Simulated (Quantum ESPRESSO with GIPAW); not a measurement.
**YN: NMR parameters from first principles**

Wanted: NMR shieldings for each site of YN.

Main program and level: Quantum ESPRESSO with GIPAW 8.0dev (patched build); DFT, PBEsol, plane-wave PAW (pslibrary 1.0.0 recipes), scalar-relativistic, GIPAW; a patched development version of the program.

**1. Set-up**

It takes space group P6_3/mmc (No. 194, hexagonal). The conventional cell has a = 4.040 Å, b = 4.040 Å, c = 4.930 Å, α = 90.00°, β = 90.00°, γ = 120.00°. Y has 5 N at 2.33 to 2.46 Å nearest. Nearest to N lie 5 Y at 2.33 to 2.46 Å. Farther neighbours and most contacts between anions are not listed.

The cell is a computed entry of the Materials Project; it need not be the form that is stable at ambient conditions.

**2. Ground state**

GIPAW is a response on top of the ground state, so the wavefunctions come first. Their errors pass straight into the induced current, hence the tight threshold. No empty states are asked for: the response is solved without them. The mesh has a spacing of 0.19 Å⁻¹ at most. The PAW files were made with ld1.x from the pslibrary 1.0.0 recipes, with GIPAW reconstruction switched on.

The input, scf.in:

```
&control
  calculation = 'scf'
  prefix = 'x'
  outdir = './tmp/'
  pseudo_dir = './'
/
&system
  ibrav = 0
  nat = 4
  ntyp = 2
  ecutwfc = 55
  ecutrho = 340
  nbnd = 16
/
&electrons
  conv_thr = 1.0d-10
  mixing_beta = 0.7
  electron_maxstep = 100
/
ATOMIC_SPECIES
  Y 88.906 Y.pbesol-spn-kjpaw_psl.1.0.0-gipaw.UPF
  N 14.007 N.pbesol-n-kjpaw_psl.1.0.0-gipaw.UPF
CELL_PARAMETERS angstrom
  4.03987041 0.00000000 0.00000000
  -2.01993521 3.49863040 0.00000000
  0.00000000 0.00000000 4.92983400
ATOMIC_POSITIONS crystal
  Y 0.66666667 0.33333333 0.25000000
  Y 0.33333333 0.66666667 0.75000000
  N 0.66666667 0.33333333 0.75000000
  N 0.33333333 0.66666667 0.25000000
K_POINTS automatic
  10 10 7 0 0 0
```

Command:

```console
$ mpirun -np 4 pw.x -nk 4 -in scf.in > scf.out
```

What it wrote:

```text
[...]
as large as its charge; the limit is 4.5
     Functions over the limit replaced by smooth ones with the moment of the charge, as mend_augmentation asks: 2
     This moves results (see INPUT_PW). Waves and levels in the save fit builds from 8.0dev_s219 on
     using ibrav=0 with symmetry is DISCOURAGED, use correct ibrav instead

     bravais-lattice index     =            0
     lattice parameter (alat)  =       7.6342  a.u.
     unit-cell volume          =     470.2127 (a.u.)^3
     number of atoms/cell      =            4
     number of atomic types    =            2
     number of electrons       =        32.00
     number of Kohn-Sham states=           16
     kinetic-energy cutoff     =      55.0000  Ry
     charge density cutoff     =     340.0000  Ry
     scf convergence threshold =      1.0E-10
     mixing beta               =       0.7000
     number of iterations used =            8  plain     mixing
     Exchange-correlation= SLA-PW-PSX-PSC
                           (   1   4  10   8   0   0   0)
[...]
Y                11.00    88.90600     Y ( 1.00)
     N                 5.00    14.00700     N ( 1.00)

     24 Sym. Ops., with inversion, found (12 have fractional translation)
[...]
number of k points=    56
[...]
Dense  grid:    49819 G-vectors     FFT dimensions: (  45,  45,  60)

     Smooth grid:    25939 G-vectors     FFT dimensions: (  40,  40,  48)

     Check: negative core charge=   -0.000005

     Initial potential from superposition of free atoms

     starting charge      31.9925, renormalised to      32.0000
     Starting wfcs are   34 randomized atomic wfcs

     Self-consistent Calculation

     iteration #  1     ecut=    55.00 Ry     beta= 0.70
     Davidson diagonalization with overlap
     ethr =  1.00E-02,  avg # of iterations =  1.1

     total energy              =    -612.32146572 Ry
     estimated scf accuracy    <       1.86259052 Ry

     iteration #  2     ecut=    55.00 Ry     beta= 0.70
     Davidson diagonalization with overlap
     ethr =  5.82E-03,  avg # of iterations =  4.8

     total energy              =    -612.52812058 Ry
     estimated scf accuracy    <       5.03561527 Ry

     iteration #  3     ecut=    55.00 Ry     beta= 0.70
     Davidson diagonalization with overlap
     ethr =  5.82E-03,  avg # of iterations =  3.9

     total energy              =    -613.29678814 Ry
     estimated scf accuracy    <       0.01853516 Ry

[...]
total energy              =    -613.31176812 Ry
[...]
iteration # 13     ecut=    55.00 Ry     beta= 0.70
     Davidson diagonalization with overlap
     ethr =  4.69E-12,  avg # of iterations =  2.2

     total energy              =    -613.31176812 Ry
     estimated scf accuracy    <          1.2E-09 Ry

     iteration # 14     ecut=    55.00 Ry     beta= 0.70
     Davidson diagonalization with overlap
     ethr =  3.71E-12,  avg # of iterations =  3.7

     End of self-consistent calculation
     [one-electron energies left out]

!    total energy              =    -613.31176812 Ry
     total all-electron energy =    -13752.298691 Ry
     estimated scf accuracy    <          7.8E-11 Ry

     The total energy is the sum of the following terms:
     one-electron contribution =     -37.95510599 Ry
     hartree contribution      =      35.56430478 Ry
     xc contribution           =     -47.02541543 Ry
     ewald contribution        =    -154.46152128 Ry
     one-center paw contrib.   =    -409.43403021 Ry

     convergence has been achieved in  14 iterations
[...]
JOB DONE.
```

Run time: 26 s. Hardware: 4 MPI ranks of Arm Neoverse V1, shared host; peak memory 0.63 GiB; 1.7 min of CPU time.

It converged in 14 cycles to an estimated accuracy of 8e-11 Ry, on 56 irreducible k-points.

**3. Shieldings**

A uniform field breaks periodicity, so gipaw.x applies it as a wave of small q and takes the limit. It solves for the first-order states, builds the induced current and gets the field at each nucleus by Biot–Savart; the PAW spheres add what the smooth waves miss near the nuclei. pawproj makes the reconstruction use the PAW data sets' own projectors.

The input, nmr.in:

```
&inputgipaw
  job = 'nmr'
  prefix = 'x'
  tmp_dir = './tmp/'
  restart_mode = 'from_scratch'
  verbosity = 'low'
  q_gipaw = 0.01
  spline_ps = .true.
  conv_threshold = 1.0d-11
  use_nmr_macroscopic_shape = .false.
  pawproj(1) = .true.
  pawproj(2) = .true.
/
```

Command:

```console
$ mpirun -np 4 gipaw.x -in nmr.in > nmr.out
```

What it wrote:

```text
[banner, memory and clock lines left out]
[a note of our patched build left out]

     Parallelizing q-star over 1 images

     IMPORTANT: XC functional enforced from input :
     Exchange-correlation= PBESOL
                           (   1   4  10   8   0   0   0)
     Any further DFT definition will be discarded
     Please, verify this is what you really want

     In N.pbesol-n-kjpaw_psl.1.0.0-gipaw.UPF the largest augmentation function (projectors 1 and 4, L = 1) is 9.4 times
     as large as its charge; the limit is 4.5
     Functions over the limit replaced by smooth ones with the moment of the charge, as in the saved run: 2

     Check: negative core charge=   -0.000005
[...]
projs nearly linearly dependent: l=0  n1,n2= 1, 2  s=  0.99281050
[...]
WARNING: some symmetry operations do not permute x, y and z, so the susceptibility and the shape term are
     wrong: all shieldings move alike (in wurtzite BN nosym gave 13 and 6 ppm more at 3 and 6 points an axis).
     Run pw.x with nosym, and raise the mesh until the susceptibility stays

     alpha_pv=     81.6208 eV

     spline_ps is .false., expect some extrapolation errors

     q-space interpolation up to    66.00 Rydberg

     GIPAW job: nmr
     NMR macroscopic correction: no
[...]
Computing the magnetic susceptibility     isolve=0    ethr=  0.1000E-10
     Starting from scratch
     k-point #    1 of    56      pool #  1    cpu time:       0.9
[...]
End of magnetic susceptibility calculation

     f-sum rule (1st term):
           -35.1705         -0.0000          0.0000
            -0.0000        -35.1705          0.0000
             0.0000          0.0000        -35.1840

     f-sum rule (2nd term):
            -0.3028         -0.0000          0.0000
            -0.0000         -0.3028          0.0000
             0.0000          0.0000         -0.3038

     f-sum rule (should be   -35.4721):
           -35.4733         -0.0000          0.0000
            -0.0000        -35.4733          0.0000
             0.0000          0.0000        -35.4878

[... susceptibilities left out ...]
     Contributions to the NMR chemical shifts: -------------------------------

     Macroscopic shape contribution in ppm:                    0.00
             0.0000          0.0000          0.0000
             0.0000          0.0000          0.0000
             0.0000          0.0000          0.0000

     Core contribution in ppm:

     Atom  1  Y   pos: (  0.500000  0.288675  0.305074)  core sigma:        3553.05
     Atom  2  Y   pos: ( -0.000000  0.577350  0.915221)  core sigma:        3553.05
     Atom  3  N   pos: (  0.500000  0.288675  0.915221)  core sigma:         235.22
     Atom  4  N   pos: ( -0.000000  0.577350  0.305074)  core sigma:         235.22

     Bare contribution in ppm:

     Atom  1  Y   pos: (  0.500000  0.288675  0.305074)  bare sigma:          -2.53
[...]
Atom  2  Y   pos: ( -0.000000  0.577350  0.915221)  bare sigma:          -2.53
[...]
Atom  3  N   pos: (  0.500000  0.288675  0.915221)  bare sigma:        -228.92
[...]
Atom  4  N   pos: ( -0.000000  0.577350  0.305074)  bare sigma:        -228.92
[...]
Diamagnetic contribution in ppm:

     Atom  1  Y   pos: (  0.500000  0.288675  0.305074)  dia sigma:         -28.09
[...]
Atom  2  Y   pos: ( -0.000000  0.577350  0.915221)  dia sigma:         -28.09
[...]
Atom  3  N   pos: (  0.500000  0.288675  0.915221)  dia sigma:           5.94
[...]
Atom  4  N   pos: ( -0.000000  0.577350  0.305074)  dia sigma:           5.94
[...]
Paramagnetic contribution in ppm:

     Atom  1  Y   pos: (  0.500000  0.288675  0.305074)  para sigma:       -2706.81
[...]
Atom  2  Y   pos: ( -0.000000  0.577350  0.915221)  para sigma:       -2706.81
[...]
Atom  3  N   pos: (  0.500000  0.288675  0.915221)  para sigma:        -414.96
[...]
Atom  4  N   pos: ( -0.000000  0.577350  0.305074)  para sigma:        -414.96
[...]
Paramagnetic US occ-occ contribution in ppm:

     Atom  1  Y   pos: (  0.500000  0.288675  0.305074)  para_oo sigma:          -9.28
[...]
Atom  2  Y   pos: ( -0.000000  0.577350  0.915221)  para_oo sigma:          -9.28
[...]
Atom  3  N   pos: (  0.500000  0.288675  0.915221)  para_oo sigma:           0.46
[...]
Atom  4  N   pos: ( -0.000000  0.577350  0.305074)  para_oo sigma:           0.46
[...]
Paramagnetic US L_R Q_R contribution in ppm:

     Atom  1  Y   pos: (  0.500000  0.288675  0.305074)  para_lq sigma:         950.83
[...]
Atom  2  Y   pos: ( -0.000000  0.577350  0.915221)  para_lq sigma:         950.83
[...]
Atom  3  N   pos: (  0.500000  0.288675  0.915221)  para_lq sigma:         -57.24
[...]
Atom  4  N   pos: ( -0.000000  0.577350  0.305074)  para_lq sigma:         -57.24
[...]
Total NMR chemical shifts in ppm: ---------------------------------------
     (adopting the Simpson convention for anisotropy and asymmetry)-----------

     Atom  1  Y   pos: (  0.500000  0.288675  0.305074)  Total sigma:        1757.17
          1870.3738         -0.0000          0.0000
            -0.0000       1870.3738          0.0000
             0.0000          0.0000       1530.7587

     Y       1    anisotropy:   -339.62    eta:    0.0000
[...]
Atom  2  Y   pos: ( -0.000000  0.577350  0.915221)  Total sigma:        1757.17
[... its tensor is left out ...]
     Atom  3  N   pos: (  0.500000  0.288675  0.915221)  Total sigma:        -459.50
          -412.9570         -0.0000          0.0000
            -0.0000       -412.9570         -0.0000
            -0.0000          0.0000       -552.5712

     N       3    anisotropy:   -139.61    eta:    0.0000
[...]
Atom  4  N   pos: ( -0.000000  0.577350  0.305074)  Total sigma:        -459.50
[... its tensor is left out ...]
```

Wall time 6.5 min (4 MPI ranks); peak memory 0.33 GiB.

The f-sum rule is met to 0.016 of 35.5 (0.04 %). Converged shieldings require that this miss be small, but a small miss does not prove them. gipaw.x warns that with these symmetry operations the susceptibility and the shape term are unreliable; the other terms are not touched. This build smooths some augmentation functions of the files as it reads them, which, it says, moves results; by how much was not measured here.

From the symmetric part of each tensor, with principal values σ11 ≤ σ22 ≤ σ33: σ_iso is their mean, the span is σ33 − σ11 and the skew 3(σ_iso − σ22)/span. (gipaw.x prints an anisotropy in another convention.)

```tsv
site	atom no.	atoms in cell	σ_iso (ppm)	span (ppm)	skew
Y	1	2	1757.2	339.6	-1.00
N	3	2	-459.5	139.6	-1.00
```

The macroscopic shape term is switched off. For a spherical sample the valence susceptibility of this run would add about -3 ppm to every site, a rough estimate, since the susceptibility converges slowly and lacks part of the PAW terms, above all in hexagonal and trigonal cells. Differences within the crystal don't depend on it, but shieldings of different compounds can't be compared to better than a few ppm without it.

An axis of order three or more runs through Y and N, so two principal values coincide and the skew is ±1. In this run the largest span among the lighter atoms is that of N (site symmetry -6m2), with principal values -552.6, -413.0 and -413.0 ppm.

How the isotropic values are made up (ppm). The core part is that of the free atom's core; bare is the current of the smooth valence states; the last two are what the PAW spheres add to the diamagnetic and the paramagnetic current:

```tsv
site	core	bare	reconstruction, dia	reconstruction, para
Y	3553.1	-2.5	-28.1	-1765.3
N	235.2	-228.9	5.9	-471.7
```

**4. From shieldings to shifts**

Covalently bonded atoms count as neighbours within 1.18 times the sum of their radii. Otherwise a cation's neighbours lie within 1.2 times its shortest bond (1.3 for large cations, each anion's radius taken off where they differ), and an anion's are the cations that count it.

```tsv
site	atom no.	atoms in cell	surroundings	bonds (Å)	σ_iso (ppm)
Y	1	2	YN5	2.33 to 2.46	1757.2
N	3	2	bound to Y5	2.33 to 2.46	-459.5
```

Simulated spectrum: 89Y MAS at 10 kHz, 9.4 T (19.7 MHz), lines broadened by 2.5 ppm; the axis counts ppm from the isotropic position of Y, as −Δσ; rigid lattice, with dipolar and J couplings left out. Lines over 1.5 % of the strongest (ppm: area): 0.0: 1.00.

**5. Results**

| Property | Result |
| --- | --- |
| 15N shielding without shape term | -459.5 ppm |
| 89Y shielding without shape term | 1757.2 ppm |

What this shows: 15N has one site (bound to Y5), with isotropic shielding -459.5 ppm (shape term left out). A shift needs a reference, δ = σ_ref − σ, fixed on measured compounds; for 15N of this kind at this level too few were at hand, or they scattered too widely about a line, so none is given. No sound run at another cutoff or mesh is at hand, so convergence rests on the f-sum rule and on experience with these files. The scalar-relativistic files are used with non-relativistic response operators, which weighs most on the heavy atoms' own shieldings. This build of gipaw.x prints that it is not audited and that its numbers are no references by themselves. It also reports spline_ps as false although the input sets it; why was not traced.

[Banner, clock, file and message-heading lines were taken out of the pw.x and gipaw.x logs.]

[Logs are printed without paths, hosts, clocks, repeated set-up lines and the standing remarks that a program may print on its own settings, such as how far it seeks lower states.]

[Hosts, paths, dates, database ids (printed as entryN), source tags and the programs' standing remarks are cut or masked in the printed files.]

[Where no reference line passes its bar on scatter, no shift is given, so a measured shift of this compound may stand uncompared.]
